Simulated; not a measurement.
**Where Mg_Sr puts its levels in the gap of SrO (Fm-3m)**

Wanted: the transition levels of a substitutional impurity in SrO (Fm-3m), from a cell of 54 host atoms with 1 Sr taken out and 1 Mg put in.

Method: place-levels on r2SCAN runs: charge-transition levels and formation energies with image-charge correction and potential alignment at the atomic sites; PAW set soft_1.

### Step 1. Starting point

The cell holds 54 atoms: 26 Sr, 27 O and 1 Mg. Cell: a = 10.947 Å, b = 10.947 Å, c = 10.947 Å, α = 60.0°, β = 60.0°, γ = 60.0°. It derives from SrO (space group Fm-3m). Nearest the centre at fractional (0.500, 0.500, 0.500): Mg27 at 0.00 Å, O30 at 2.58 Å, O36 at 2.58 Å, O52 at 2.58 Å, O48 at 2.58 Å, O46 at 2.58 Å, O34 at 2.58 Å, Sr11 at 3.65 Å.

The host's dielectric constants go in as inputs: 3.86 for the electrons alone, 21.43 with the ions, computed on the host (DFPT, PBEsol, on the r2SCAN cell), and a cell off the functional's own equilibrium shifts the ionic part.

The cell's shortest repeat is 10.9 Å.

### Step 2. What was run first

A transition level is the Fermi level at which two charge states cost the same, so each charge needs its own total energy, at its own relaxed structure.

Each atom starts 0.05 Å or so off its site in a random direction: a symmetric start keeps its symmetry, and would miss off-centre moves and Jahn–Teller distortions. Forces are taken at one point at (¼, ¼, ¼). The cell holds 1 electron more than the neutral one, with a uniform background that keeps it neutral on the whole. The electron count is odd, so at least one spin is unpaired; this run locks the moment at 1 μB.

The sampling was tested on the host first: at the k-points planned (1x1x1 shifted 0.25 0.25 0.25) its energy lies 0.003 eV an atom from the dense-mesh value, under the bound of 0.02 eV set for this test; that bounds the host's error, not the defect's.

One state's input; the others differ in charge, spin, start and seed, and in occupations where the table says so.

Contents of qm1_M1.relax/input.yaml:

```yaml
crystal:
  lattice:
    - [0.0, 7.74040792, 7.74040792]
    - [7.74040792, 0.0, 7.74040792]
    - [7.74040792, 7.74040792, 0.0]
  atoms:
    - { symbol: Sr, position: [0.16666667, 0.16666667, 0.16666667] }
    - { symbol: O, position: [0.0, 0.0, 0.0] }
[... 6 atom lines left out ...]
    - { symbol: Sr, position: [0.16666667, 0.5, 0.5] }
[... 1 atom line left out ...]
    - { symbol: Sr, position: [0.16666667, 0.5, 0.83333333] }
[... 3 atom lines left out ...]
    - { symbol: Sr, position: [0.16666667, 0.83333333, 0.5] }
[... 2 atom lines left out ...]
    - { symbol: O, position: [0.0, 0.66666667, 0.66666667] }
[... 2 atom lines left out ...]
    - { symbol: Sr, position: [0.5, 0.16666667, 0.5] }
[... 1 atom line left out ...]
    - { symbol: Sr, position: [0.5, 0.16666667, 0.83333333] }
[... 1 atom line left out ...]
    - { symbol: Sr, position: [0.5, 0.5, 0.16666667] }
[... 1 atom line left out ...]
    - { symbol: Mg, position: [0.5, 0.5, 0.5] }
[... 1 atom line left out ...]
    - { symbol: Sr, position: [0.5, 0.5, 0.83333333] }
    - { symbol: O, position: [0.33333333, 0.33333333, 0.66666667] }
    - { symbol: Sr, position: [0.5, 0.83333333, 0.16666667] }
[... 1 atom line left out ...]
    - { symbol: Sr, position: [0.5, 0.83333333, 0.5] }
    - { symbol: O, position: [0.33333333, 0.66666667, 0.33333333] }
[... 1 atom line left out ...]
    - { symbol: O, position: [0.33333333, 0.66666667, 0.66666667] }
[... 2 atom lines left out ...]
    - { symbol: Sr, position: [0.83333333, 0.16666667, 0.5] }
[... 3 atom lines left out ...]
    - { symbol: Sr, position: [0.83333333, 0.5, 0.16666667] }
[... 1 atom line left out ...]
    - { symbol: Sr, position: [0.83333333, 0.5, 0.5] }
    - { symbol: O, position: [0.66666667, 0.33333333, 0.33333333] }
[... 1 atom line left out ...]
    - { symbol: O, position: [0.66666667, 0.33333333, 0.66666667] }
[... 3 atom lines left out ...]
    - { symbol: O, position: [0.66666667, 0.66666667, 0.33333333] }
[... 1 atom line left out ...]
    - { symbol: O, position: [0.66666667, 0.66666667, 0.66666667] }
  host:
    repeats: [3, 3, 3]
    atoms:
      - { symbol: Sr, position: [0.5, 0.5, 0.5] }
      - { symbol: O, position: [0.0, 0.0, 0.0] }
total_charge: -1
basis:
  ecutwfc: 500
  xc_grid: 2
hamiltonian:
  xc: r2scan
  pseudopotentials: { kind: paw, paw: { folder: soft_1 } }
kpoints:
  mp_grid: { grid: [1, 1, 1], shift: [0.25, 0.25, 0.25] }
magnetization:
  spin_polarized: true
  initial_magnetization: 1
  spin_locking: { lock_magnetization: hard }
scf:
  occupations: { method: fixed }
  max_iter: 80
output:
  forces: true
  charged_corrections:
    epsilon: 3.86
    static_epsilon: 21.43
    defect_position: [0.5, 0.5, 0.5]
relax:
  f_tol: 0.02
  max_steps: 80
  random_displacement: { amplitude: 0.05, seed: 1135 }
checkpoint:
  write: "../qm1_M1.relax.run"
  compress: false
  write_wavefunctions: true
  write_every: 100000
```

Run with:

```
> dft run input.yaml --threads 4 --pin off --max-ram 15073MiB --backend cpu --events-out ev --progress --plain --runs-dir out
```

Defect states can disperse in a cell of this size, so the energy is taken again at a 2×2×2 shifted mesh, on the relaxed structure.

The run of this state that the levels use, under r2SCAN:

Contents of qm1_M1.point/input.yaml:

```yaml
crystal:
  checkpoint: "../qm1_M1.relax.run"
  host: checkpoint
total_charge: -1
basis:
  ecutwfc: 500
  xc_grid: 2
hamiltonian:
  xc: r2scan
  pseudopotentials: { kind: paw, paw: { folder: soft_1 } }
kpoints:
  mp_grid: { grid: [2, 2, 2], shift: [0.5, 0.5, 0.5] }
magnetization:
  spin_polarized: true
  initial_magnetization: 1
  spin_locking: { lock_magnetization: hard }
scf:
  occupations: { method: fermi_dirac, width: 0.01 }
  max_iter: 80
output:
  forces: true
  eigenvalues: true
  charged_corrections:
    epsilon: 3.86
    static_epsilon: 21.43
    defect_position: [0.5, 0.5, 0.5]
  eigenstates: { localisation: true }
  populations: true
  efg: {}
  band_densities: [{ bands: [v1, v1] }, { bands: [c1, c1] }]
  write_density: true
  write_potential: true
  volumetric_format: npy
checkpoint:
  read: "../qm1_M1.relax.run"
  write: "../qm1_M1.point.run"
  compress: false
  write_wavefunctions: false
  write_every: 100000
```

Relaxations under r2SCAN at one point at (¼, ¼, ¼); times on 4 threads of Arm Neoverse V1, shared host:

```
charge  moment (μB)  occupations    outcome  steps  largest displacement against the far atoms (Å)     time
    −1            1        fixed  converged      8                                            0.43  7.7 min
     0            0        fixed  converged     11                                            0.46  3.5 min
    +1            1        fixed  converged     12                                            0.46   21 min
```

Single points under r2SCAN at a 2×2×2 shifted mesh; times on 4 threads of Arm Neoverse V1, shared host:

```
charge  moment (μB)  occupations    outcome     time
    −1            1  fermi-dirac  converged  7.1 min
     0            0  fermi-dirac  converged  2.6 min
    +1            1  fermi-dirac  converged  7.3 min
```

Distances (Å) from Mg27 to the nearest atoms after relaxation with r2SCAN:

```
charge  moment (μB)      1.      2.      3.      4.      5.      6.
    −1            1  O 2.09  O 2.09  O 2.09  O 2.88  O 2.88  O 2.88
     0            0  O 2.09  O 2.09  O 2.09  O 2.92  O 2.93  O 2.93
    +1            1  O 2.08  O 2.09  O 2.09  O 2.90  O 2.92  O 2.94
```

### Step 3. Levels against the band edges, r2SCAN

A charged cell interacts with its images and the background, and its potential has another zero than the host's. place-levels removes the first by a point-charge model, screened by the static dielectric constant since the ions have relaxed around the charge, and the second by comparing potentials at atoms far from the defect.

The host is a run of the defect-free crystal in the same cutoffs, grids and k-points, so that basis and sampling errors cancel in part in the differences. Its band edges come from a run of the primitive cell that searches the zone for them. Chemical potentials are energies per atom of Sr (fcc) and Mg (hcp), run with the same functional and cutoff.

Contents of levels.point.yaml:

```yaml
host:
  run: host.point.run
  levels_from: { run: edges.point.run }
states: [qm1_M1.point.run, q0.point.run, qp1_M1.point.run]
geometry_from:
  qm1_M1.point.run: qm1_M1.relax.run
  q0.point.run: q0.relax.run
  qp1_M1.point.run: qp1_M1.relax.run
chemical_potentials:
  Sr:
    energy: -3555.131429
    dataset: "<sha256 of the dataset>"
  Mg:
    energy: -1926.407918
    dataset: "<sha256 of the dataset>"
epsilon: 3.86
static_epsilon: 21.43
vertical:
  - { from: qm1_M1.point.run, to: qm1_M1.point_neutral.run }
  - { from: qp1_M1.point.run, to: qp1_M1.point_neutral.run }
```

Run with:

```
> dft place-levels levels.point.yaml -- --threads 4 --pin off --max-ram 15073MiB
```

Numbers of over 12 decimals in the logs are rounded to 6 here.

Log:

```text
[... repeated set-up lines and file paths are left out, and long positions are rounded to six places ...]
(+1/0) 0.000 eV above the valence edge (-0.115 eV without the band-filling correction), 3.799 eV under the conduction edge
(0/-1) 3.839 eV above the valence edge (+4.219 eV without the band-filling correction), in the conduction band
formation energy of charge +1: +1.635 eV with the Fermi level at the valence edge
formation energy of charge 0: +1.635 eV with the Fermi level at the valence edge
formation energy of charge -1: +5.474 eV with the Fermi level at the valence edge
vertical -1 to 0: no energy, since no alignment is typed
  the change from vertical[0].from (qm1_M1.point.run) to vertical[0].to (qm1_M1.point_neutral.run): by its potential at epsilon 3.86 it stands at 0.038 0.038 0.038, with an rms radius of about 5.9 Å (3.4 3.4 3.4 Å across the planes of the cell's vectors); [...]
vertical +1 to 0: no energy, since no alignment is typed
  the change from vertical[1].from (qp1_M1.point.run) to vertical[1].to (qp1_M1.point_neutral.run): by its potential at epsilon 3.86 it stands at 0.326 0.716 0.325, with an rms radius of about 6.6 Å (4.2 3.2 4.1 Å across the planes of the cell's vectors); [...]
  edges by r2scan of host.levels_from (edges.point.run), its mesh sampled to repeats of 32.84 Å (the valence edge +0.086 eV and the conduction edge -0.223 eV from those of the host's own run), gap 3.799 eV; the host is sampled to repeats of 21.89 Å
  the defect's cells are sampled to repeats of 21.89 Å, like sampling
  charge +1: -109807.9898 eV with its correction of -0.175 eV, at epsilon 21.43, aligned at sites: -0.2747 eV, mean over 21 atomic sites at or beyond 5.47 Å from the defect at [0.5000, 0.5000, 0.5000], with -0.000000 for the charge's moments and without [...]
  states[2] (qp1_M1.point.run): levels filled in part (TS 0.010 eV): its energy is of no whole electron's
  charge 0: +0.000 eV for its dipole among its images, +0.036 omitted
  charge -1: -109788.8541 eV with its correction of +0.278 eV, at epsilon 21.43, aligned at sites: -0.1783 eV, mean over 21 atomic sites at or beyond 5.47 Å from the defect at [0.5000, 0.5000, 0.5000], with +0.000000 for the charge's moments and without [...]
  states[0] (qm1_M1.point.run): levels filled in part (TS 0.002 eV): its energy is of no whole electron's
  of states[2] (qp1_M1.point.run): it parts from the run at its places by a charge that spreads by about 4.2 Å along one vector (1.5 Å or more is wide), by its potential at epsilon 3.86, taken for that of held ions (one typed too small widens it), where the [...]
  of states[1] (q0.point.run): its alignment with the host at atomic sites is doubtful: the cell is too small to show whether the defect's potential has decayed: take a larger one
  of states[0] (qm1_M1.point.run): it parts from the run at its places by a charge that spreads by about 3.4 Å along one vector (1.5 Å or more is wide), by its potential at epsilon 3.86, taken for that of held ions (one typed too small widens it), where the [...]
  vertical[0].from (qm1_M1.point.run): levels filled in part (TS 0.002 eV): its energy is of no whole electron's
  of vertical[0].from (qm1_M1.point.run): its moments are held at its close (magnetization.spin_locking), by a field of 0.091 eV a Bohr magneton, and its energy and levels are of the state that this holds: a run that lets them go can end lower; [...]
  vertical[1].from (qp1_M1.point.run): levels filled in part (TS 0.010 eV): its energy is of no whole electron's
  of vertical[1].from (qp1_M1.point.run): stability_check_not_made; [...]
```

Wall time 0.41 s (4 threads of Arm Neoverse V1, shared host).

Levels between the charges placed, in eV above the valence top:

```
        gap (eV)  (+1/0)  (0/−1)
r2SCAN      3.80    0.00    3.84
```

Corrections by state:

```
charge  moment (μB)  image terms and alignment (eV)  band filling (eV)  ε used  over the lowest of its charge, as the program ranks them, band filling apart (eV)
    +1          1.0                          -0.175             -0.115   21.43                                                                              0.000
     0          0.0                           0.000                  -       -                                                                              0.000
    −1          1.0                           0.278             -0.379   21.43                                                                              0.000
```

The charged structures listed were also run neutral, and place-levels reads from each pair, by the potential or the spins, how wide the charge is by which they differ; that can be the carrier of either run.

```
charge  rms radius (Å)  spread where it is widest against the cell (Å)  wide from (Å)  reading
    +1             6.6                                            4.18           1.55     wide
    −1             5.9                                            3.41           1.55     wide
```

The neutral runs of these pairs need not share the spin of the lowest neutral state, and very wide values only mean spread over the cell.

From the program's caveats on the states, each cut to its opening words:

- charge +1 (1 μB): it parts from the run at its places by a charge that spreads by about 4.2 Å along one vector (1.5 Å or more is wide), by its potential at epsilon 3.86, taken [...]
- charge +1 (1 μB): a band-filling correction moves a carrier to the host's band edge, which changes its energy by -0.115 eV
- charge +1 (1 μB), 0, −1 (1 μB): its alignment with the host at atomic sites is doubtful: the cell is too small to show whether the defect's potential has decayed: take a larger one
- charge +1 (1 μB): the far atoms show a dipole or second moment of the defect's charge, for which the correction takes or leaves out 0.116 eV: further moments aren't read, and [...]
- charge +1 (1 μB), −1 (1 μB): flagged: stability check not made
- charge −1 (1 μB): it parts from the run at its places by a charge that spreads by about 3.4 Å along one vector (1.5 Å or more is wide), by its potential at epsilon 3.86, taken [...]
- charge −1 (1 μB): a band-filling correction moves a carrier to the host's band edge, which changes its energy by -0.379 eV
- charge −1 (1 μB): its moments are held at its close (magnetization.spin_locking), by a field of 0.091 eV a Bohr magneton, and its energy and levels are of the state that this [...]

The host's formation energy from the elements is -2.976 eV per atom; it sets how far the chemical potentials can move.

Formation energies (eV), O-rich (Δμ(O) = 0.00 eV, Δμ(Sr) = -5.95 eV, Δμ(Mg) = 0.00 eV):

```
charge  Fermi level at the valence top  at the conduction bottom
    +1                           -4.32                     -0.52
     0                           -4.32                     -4.32
    −1                           -0.48                     -4.28
```

Formation energies (eV), Sr-rich (Δμ(Sr) = 0.00 eV, Δμ(O) = -5.95 eV, Δμ(Mg) = 0.00 eV):

```
charge  Fermi level at the valence top  at the conduction bottom
    +1                            1.63                      5.43
     0                            1.63                      1.63
    −1                            5.47                      1.68
```

### Step 4. Effect of the sampling

The relaxations' own energies give the levels at their sampling, for comparison.

Contents of levels.relax_mesh.yaml:

```yaml
host:
  run: host.relax.run
  levels_from: { run: edges.relax.run }
states: [qm1_M1.relax.run, q0.relax.run, qp1_M1.relax.run]
chemical_potentials:
  Sr:
    energy: -3555.131429
    dataset: "<sha256 of the dataset>"
  Mg:
    energy: -1926.407918
    dataset: "<sha256 of the dataset>"
```

Run with:

```
> dft place-levels levels.relax_mesh.yaml -- --threads 4 --pin off --max-ram 15073MiB
```

Log:

```text
(+1/0) 0.010 eV beneath the valence edge (-0.074 eV without the band-filling correction), in the valence band
[...]
formation energy of charge +1: +1.640 eV with the Fermi level at the valence edge
formation energy of charge 0: +1.629 eV with the Fermi level at the valence edge
formation energy of charge -1: +5.479 eV with the Fermi level at the valence edge
  edges by r2scan of host.levels_from (edges.relax.run), its mesh sampled to repeats of 32.84 Å (the valence edge +0.075 eV and the conduction edge -0.477 eV from those of the host's own run), gap 3.799 eV; the host is sampled to repeats of 10.95 Å
[... the lines on each state left out ...]
```

Run time: 0.15 s. Hardware: 4 threads.

Levels between neighbouring charges, in eV above the valence top:

```
                        gap (eV)  (+1/0)  (0/−1)
one point at (¼, ¼, ¼)      3.80   -0.01    3.85
  a 2×2×2 shifted mesh      3.80    0.00    3.84
```

Going from one point at (¼, ¼, ¼) to a 2×2×2 shifted mesh moves formation energies against the elements by up to 0.01 eV; band-filling terms, which differ between samplings, are in these energies.

### Step 5. Summary of results

* gap of the host: 3.80 eV (r2SCAN)
* level (plus 1/0): 0.00 eV above the valence top (-0.11 eV above the valence top without the band-filling term)
* level (0/minus 1): 3.84 eV above the valence top, past the conduction bottom (4.22 eV above the valence top without the band-filling term)
* lowest of the charges placed, just above the valence top (0.02 eV): 0
* lowest of the charges placed, just below the conduction bottom (0.02 eV): 0
* lowest formation energy at mid-gap of the charges run, O-rich: -4.32 eV
* lowest formation energy at mid-gap of the charges run, Sr-rich: 1.63 eV

**Reading.** Of the charges placed (−1, 0 and +1), 0 is the lowest from 0.02 eV above the valence top to 0.02 eV below the conduction bottom, a gap of 3.80 eV. States placed: +1 at 1 μB; 0 at 0 μB; −1 at 1 μB. Other spin states or structures, where not listed, weren't placed. The program finds carriers beyond a band edge of the host and adds a band-filling term at charge −1 (-0.38 eV) and +1 (-0.11 eV); steps to such a charge show no bound level, and a defect level inside a band would be read the same way. Mg is taken at its element; compounds, which aren't counted here, bound the chemical potentials and would shift these formation energies. The lowest formation energy (O-rich) is negative across the gap, so the defect would form by itself: these chemical potentials lie beyond what competing compounds allow, or the host is unstable against it. Going from one point at (¼, ¼, ¼) to a 2×2×2 shifted mesh moves formation energies against the elements by up to 0.01 eV; band-filling terms, which differ between samplings, are in these energies. The program doubts the alignment of potentials for at least one state, a sign that the cell is small. Limits: r2SCAN makes the gap too small and tends to spread out bound carriers; where a gas molecule sets a chemical potential or the host's formation energy, its binding is uncorrected.

[Logs are printed without paths, hosts, clocks, repeated set-up lines and the standing remarks that a program may print on its own settings, such as how far it seeks lower states.]

[Hosts, paths, dates, database ids (printed as entryN), source tags and the programs' standing remarks are cut or masked in the printed files.]

[Where a table of states has a column of steps, it counts the stored structures, which are thinned; the runs took as many ionic steps or more.]

[A defect's name tells the site on which it was built; relaxed atoms can leave that site.]

[For some hosts the program warned that the k-mesh of the response run may be too coarse for force constants and the static dielectric constant; such warnings are not shown here.]
